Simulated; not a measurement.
## ZnS (F-43m): mode 4 T2 against volume, fitted and tested on a withheld row

The database entry behind the starting cell differs from later determinations by our own check (about 0.1 % short), so it need not match the best structure at ambient conditions.

System: ZnS (F-43m), 1 S and 1 Zn in the cell. From the study “Phonons of ZnS (F-43m) against volume”.

Method: DFT PBE, scalar-relativistic, plane waves, PAW; PAW set soft_1. Settings shared by all rows: cutoff 420 eV. These are harmonic frequencies at zero temperature: anharmonic shifts, linewidths and thermal expansion are left out. Only the zone centre was solved, so an instability at another wavevector cannot show here.

Without the LO-TO term; each mode is tracked from rest by its pattern, and modes that stay within 0.3 cm⁻¹ of each other stand once; shape and atoms are relaxed in each cell where symmetry leaves them free.

Computed values, one withheld:

```csv
volume (Å³/atom),mode 4 T2 (cm⁻¹)
18.148,311.72
18.551,300.57
18.954,289.87
19.358,279.58
19.761,269.68
19.963,264.87
20.164,260.14
20.568,?
20.971,242.06
21.374,233.47
```

Q: Choose a law, fit it, and give the withheld mode 4 T2 (volume = 20.568 Å³/atom).

**Law.** A mode obeys ln ω = const − γ ln V where its Grüneisen parameter γ is constant; over this range γ drifts, so a cubic in u = ln(V/19.963) is fitted. In symbols, ln ω = c0 + c1 u + c2 u² + c3 u³, with mode 4 T2 in cm⁻¹.

**Fit.** Least squares on 9 rows gives c0 = 5.5792, c1 = -1.7823, c2 = -0.86288 and c3 = -1.0023.

```csv
volume (Å³/atom),ln ω,computed,fit,computed − fit
18.148,5.7421,311.72,311.724,-0.004
18.551,5.7057,300.57,300.575,-0.005
18.954,5.6694,289.87,289.878,-0.008
19.358,5.6333,279.58,279.573,0.007
19.761,5.5972,269.68,269.681,-0.001
19.963,5.5792,264.87,264.860,0.010
20.164,5.5612,260.14,260.150,-0.010
20.971,5.4892,242.06,242.061,-0.001
21.374,5.4531,233.47,233.489,-0.019
```

At u = 0 the slope gives γ = −c1 = 1.78, and γ changes by −2 c2 = 1.73 per unit of ln V.

**Prediction.** At volume = 20.568 Å³/atom, the fit gives ln ω = 5.5252, so the law predicts 250.935 cm⁻¹. The computed value is 250.94 cm⁻¹, within one unit of its last digit of the prediction. The row lies between fitted rows, so this is an interpolation.

Wall times in the study that this comes from, which may hold more runs than are used here (PBE, ZnS, 2 atoms, cutoff 420 eV), all on 4 threads of Arm Neoverse V1, shared host:

| run | k-mesh | runs | wall time |
| --- | --- | --- | --- |
| cell relaxation | 10×10×10 | 1 | 4 s |
| cell relaxation | 12×12×12 | 1 | 5.6 s |
| DFPT phonons and Raman tensors | 12×12×12 | 1 | 2 min |
| SCF | 12×12×12 | 9 | 1.3 to 1.9 s each |
| DFPT phonons | 12×12×12 | 9 | 33 to 38 s each |

[Logs are printed without paths, hosts, clocks, repeated set-up lines and the standing remarks that a program may print on its own settings, such as how far it seeks lower states.]

[Hosts, paths, dates, database ids (printed as entryN), source tags and the programs' standing remarks are cut or masked in the printed files.]
